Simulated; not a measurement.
# Magnetic state of VI3 from several starts, part 2 of 2

A self-consistent run ends on one state, which hangs on the start. Several orders of VI3 are therefore started and their energies compared.

Plane-wave spin-polarised DFT; first run at PBEsol with U = 3.2 eV on V d; each input names its own settings.

So far, largest site moment (μB): step 2 (order 1, typed as ferro ++) 2.19; step 3 (start 2: antiferro q=(0,1/2,0) +−+−) 2.16; step 4 (order 3, typed as antiferro +−) 2.19; step 5 (run 4 (antiferro q=(1/2,0,0) +−+−)) 2.19.

In doubt: couplings from runs with rigid moments are approximate, which bears on exchange couplings and what follows from them.

### Step 6. Start 5: antiferro q=(1/2,0,0) +−−+

To compare like with like, the orbital state of the lowest run so far is carried over.

This order needs a doubled cell of 16 atoms.

File input.yaml:

```yaml
crystal:
  lattice:
    - [20.8524929876, 0.0, 0.0]
    - [0.0, 3.6900645, 0.0]
    - [-5.1581957179, 0.0, 9.4860260978]
  atoms:
    - { symbol: V, position: [0.33292595, 0.5, 0.33631869], spin: 2.0 }
    - { symbol: V, position: [0.83292595, 0.5, 0.33631869], spin: -2.0 }
    - { symbol: V, position: [0.166661185, 0.0, 0.663478], spin: -2.0 }
    - { symbol: V, position: [0.666661185, 0.0, 0.663478], spin: 2.0 }
    - { symbol: I, position: [0.390179735, 0.0, 0.21810028] }
    - { symbol: I, position: [0.890179735, 0.0, 0.21810028] }
    - { symbol: I, position: [0.218026775, 0.0, 0.21460341] }
    - { symbol: I, position: [0.718026775, 0.0, 0.21460341] }
    - { symbol: I, position: [0.38930408, 0.0, 0.55766804] }
    - { symbol: I, position: [0.88930408, 0.0, 0.55766804] }
    - { symbol: I, position: [0.11035045, 0.5, 0.78312095] }
    - { symbol: I, position: [0.61035045, 0.5, 0.78312095] }
    - { symbol: I, position: [0.281872265, 0.5, 0.78465183] }
    - { symbol: I, position: [0.781872265, 0.5, 0.78465183] }
    - { symbol: I, position: [0.11067956, 0.5, 0.44205781] }
    - { symbol: I, position: [0.61067956, 0.5, 0.44205781] }
magnetization:
  spin_polarized: true
kpoints:
  mp_grid: { grid: [2, 6, 4] }
hamiltonian:
  xc: pbesol
  hubbard:
    occupation_matrices:
      a0_more:
        matrix:
          - [0.9735, 0.12, -0.0001, 0.0089, 0.0]
          - [0.12, 0.2205, -0.0001, -0.0702, -0.0002]
          - [-0.0001, -0.0001, 0.402, 0.0, 0.0024]
          - [0.0089, -0.0702, 0.0, 0.9832, 0.0]
          - [0.0, -0.0002, 0.0024, 0.0, 0.4166]
      a0_less:
        matrix:
          - [0.062, -0.0034, 0.0, -0.0121, 0.0]
          - [-0.0034, 0.088, 0.0, 0.0014, 0.0001]
          - [0.0, 0.0, 0.2005, 0.0, -0.0014]
          - [-0.0121, 0.0014, 0.0, 0.045, 0.0]
          - [0.0, 0.0001, -0.0014, 0.0, 0.1943]
      a1_more:
        matrix:
          - [0.9863, 0.0677, -0.0001, 0.0013, 0.0]
          - [0.0677, 0.2033, 0.0, -0.0383, -0.0002]
          - [-0.0001, 0.0, 0.4015, 0.0, 0.0011]
          - [0.0013, -0.0383, 0.0, 0.9877, 0.0]
          - [0.0, -0.0002, 0.0011, 0.0, 0.4171]
      a1_less:
        matrix:
          - [0.0616, -0.0019, 0.0, -0.0119, 0.0]
          - [-0.0019, 0.0883, 0.0, 0.0007, 0.0001]
          - [0.0, 0.0, 0.2004, 0.0, -0.0007]
          - [-0.0119, 0.0007, 0.0, 0.0448, 0.0]
          - [0.0, 0.0001, -0.0007, 0.0, 0.194]
    sites:
      - { site: 0, l: d, u_eff: 3.2, starting_ns: [{ spin: up, occupation_matrix: a0_more }, { spin: down, occupation_matrix: a0_less }] }
      - { site: 1, l: d, u_eff: 3.2, starting_ns: [{ spin: up, occupation_matrix: a0_less }, { spin: down, occupation_matrix: a0_more }] }
      - { site: 2, l: d, u_eff: 3.2, starting_ns: [{ spin: up, occupation_matrix: a1_less }, { spin: down, occupation_matrix: a1_more }] }
      - { site: 3, l: d, u_eff: 3.2, starting_ns: [{ spin: up, occupation_matrix: a1_more }, { spin: down, occupation_matrix: a1_less }] }
    projectors: ortho-atomic
scf:
  occupations: { method: fermi_dirac, width: 0.1 }
  lower_state_search: "off"
checkpoint:
  write: ground.run
  compress: false
  write_wavefunctions: false
  write_every: 100000
```

Launch:

```
$ dft run input.yaml --threads 8 --pin off --max-ram 15360MiB --backend cpu --events-out ev --progress --plain --runs-dir out
```

The job ended after 91 s (8 threads of Intel Xeon at 2.70GHz, shared host; peak memory 6.9 GiB).

The run ends antiferromagnetic, with moments up to 2.19 μB, 0.0751 meV an atom below the first run in free energy.

### Step 7. Start 6: ferro ++

The same order again, its shells started from the orbital state of the lowest run.

File input.yaml:

```yaml
crystal:
  lattice:
    - [10.4262464938, 0.0, 0.0]
    - [0.0, 3.6900645, 0.0]
    - [-5.1581957179, 0.0, 9.4860260978]
  atoms:
    - { symbol: V, position: [0.6658519, 0.5, 0.33631869], spin: 2.0 }
    - { symbol: V, position: [0.33332237, 0.0, 0.663478], spin: 2.0 }
    - { symbol: I, position: [0.78035947, 0.0, 0.21810028] }
    - { symbol: I, position: [0.43605355, 0.0, 0.21460341] }
    - { symbol: I, position: [0.77860816, 0.0, 0.55766804] }
    - { symbol: I, position: [0.2207009, 0.5, 0.78312095] }
    - { symbol: I, position: [0.56374453, 0.5, 0.78465183] }
    - { symbol: I, position: [0.22135912, 0.5, 0.44205781] }
magnetization:
  spin_polarized: true
kpoints:
  mp_grid: { grid: [4, 6, 4] }
hamiltonian:
  xc: pbesol
  hubbard:
    occupation_matrices:
      a0_more:
        matrix:
          - [0.9735, 0.12, -0.0001, 0.0089, 0.0]
          - [0.12, 0.2205, -0.0001, -0.0702, -0.0002]
          - [-0.0001, -0.0001, 0.402, 0.0, 0.0024]
          - [0.0089, -0.0702, 0.0, 0.9832, 0.0]
          - [0.0, -0.0002, 0.0024, 0.0, 0.4166]
      a0_less:
        matrix:
          - [0.062, -0.0034, 0.0, -0.0121, 0.0]
          - [-0.0034, 0.088, 0.0, 0.0014, 0.0001]
          - [0.0, 0.0, 0.2005, 0.0, -0.0014]
          - [-0.0121, 0.0014, 0.0, 0.045, 0.0]
          - [0.0, 0.0001, -0.0014, 0.0, 0.1943]
      a1_more:
        matrix:
          - [0.9863, 0.0677, -0.0001, 0.0013, 0.0]
          - [0.0677, 0.2033, 0.0, -0.0383, -0.0002]
          - [-0.0001, 0.0, 0.4015, 0.0, 0.0011]
          - [0.0013, -0.0383, 0.0, 0.9877, 0.0]
          - [0.0, -0.0002, 0.0011, 0.0, 0.4171]
      a1_less:
        matrix:
          - [0.0616, -0.0019, 0.0, -0.0119, 0.0]
          - [-0.0019, 0.0883, 0.0, 0.0007, 0.0001]
          - [0.0, 0.0, 0.2004, 0.0, -0.0007]
          - [-0.0119, 0.0007, 0.0, 0.0448, 0.0]
          - [0.0, 0.0001, -0.0007, 0.0, 0.194]
    sites:
      - { site: 0, l: d, u_eff: 3.2, starting_ns: [{ spin: up, occupation_matrix: a0_more }, { spin: down, occupation_matrix: a0_less }] }
      - { site: 1, l: d, u_eff: 3.2, starting_ns: [{ spin: up, occupation_matrix: a1_more }, { spin: down, occupation_matrix: a1_less }] }
    projectors: ortho-atomic
scf:
  occupations: { method: fermi_dirac, width: 0.1 }
  lower_state_search: "off"
checkpoint:
  write: ground.run
  compress: false
  write_wavefunctions: false
  write_every: 100000
```

The job ended after 71 s (8 threads; peak memory 3 GiB; 8.5 min of CPU time).

The run ends ferromagnetic, with moments up to 2.19 μB.

It ends on the same state as the earlier run of this order.

### Step 8. Ranking

Lowest of the starts tried; no proof of the ground state. Ranking, by row:

| typed order | final state | order kept | energy over the lowest (meV an atom) | energy (meV a magnetic atom) | largest moment (μB) | net moment (μB a cell) | atoms |
| --- | --- | --- | --- | --- | --- | --- | --- |
| antiferro q=(0,1/2,0) +-+- | antiferromagnetic | yes | 0 | 0 | 2.158 | 0 | 16 |
| antiferro q=(1/2,0,0) +--+ | antiferromagnetic | yes | 2.275 | 9.1 | 2.186 | 0 | 16 |
| antiferro +- | antiferromagnetic | yes | 2.346 | 9.384 | 2.186 | 0 | 8 |
| ferro ++ | ferromagnetic | yes | 2.35 | 9.401 | 2.186 | 4.002 | 8 |
| antiferro q=(1/2,0,0) +-+- | antiferromagnetic | yes | 2.423 | 9.691 | 2.185 | 0 | 16 |

### Step 9. Against a Heisenberg model

Couplings from a run on the lowest state (rigid moments), the nearest shells, then any above a tenth of the largest J:

| pair | distance (Å) | mean J (meV) | range within the shell (meV) |
| --- | --- | --- | --- |
| V–V | 3.69 | -3.10 | 0.014 |
| V–V | 6.29 | -0.00360 | 0 |
| V–V | 6.39 | 0.0448 | 0 |
| V–V | 6.64 | -0.0176 | 0 |
| V–V | 7.38 | -2.89 | 0 |
| V–V | 8.18 | -0.0838 | 0 |
| V–V | 8.25 | -0.0326 | 0 |
| V–V | 8.45 | -0.0566 | 0 |

With E = −Σ J e·e over ordered pairs, summed pair by pair out to 11.01 Å, the orders cost (meV a magnetic atom):

| typed order | self-consistent | from the couplings |
| --- | --- | --- |
| antiferro q=(0,1/2,0) +-+- | 0.0 | 0.0 |
| antiferro q=(1/2,0,0) +--+ | 9.1 | 12.0 |
| antiferro +- | 9.4 | 12.1 |
| ferro ++ | 9.4 | 12.7 |
| antiferro q=(1/2,0,0) +-+- | 9.7 | 12.7 |

### Step 10. Results

- lowest state found: antiferromagnetic (typed antiferro q=(0,1/2,0) +−+−)
- largest site moment in that state: 2.16 μB
- net moment a cell in that state: 0 μB
- next state: antiferromagnetic, 9.10 meV a magnetic atom higher

Of the runs that finished, the antiferromagnetic state from the start «antiferro q=(0,1/2,0) +−+−» lies lowest, with moments up to 2.16 μB, 9.1 meV a magnetic atom below the next, another antiferromagnetic state. The moments on V change by no more than 2 % between the orders, so they keep their size. A coupling run on the lowest state with moments reads a negative rotation (-16 meV a cell at q = (0.00, 0.33, 0.00) of its cell, a point of a coarse mesh), so another order, collinear or not, may lie lower; for orders in the ranking the self-consistent energies outweigh this reading. The couplings rank the orders as the self-consistent runs do; the largest miss is 3.27 meV, on an order at 9.40 meV.

**Limits.** Only 5 distinct end states were reached, which is no proof of the ground state: further patterns and wavevectors are not in the ranking. The cell is a computed entry of a database, at its computed volume; whether it is the phase that this substance takes at low temperature was not checked, so the results belong to this structure alone. The program's own search for lower states was off in the run that this rests on.

[Logs and program files are shortened in this print: banners, set-up blocks, solver, clock and traceback lines can be left out without a mark of their own.]

[Logs are printed without paths, hosts, clocks, repeated set-up lines and the standing remarks that a program may print on its own settings, such as how far it seeks lower states.]

[Hosts, paths, dates, database ids (printed as entryN), source tags and the programs' standing remarks are cut or masked in the printed files.]

[Where a cell is said to come from a database of computed structures, the database is the Materials Project.]
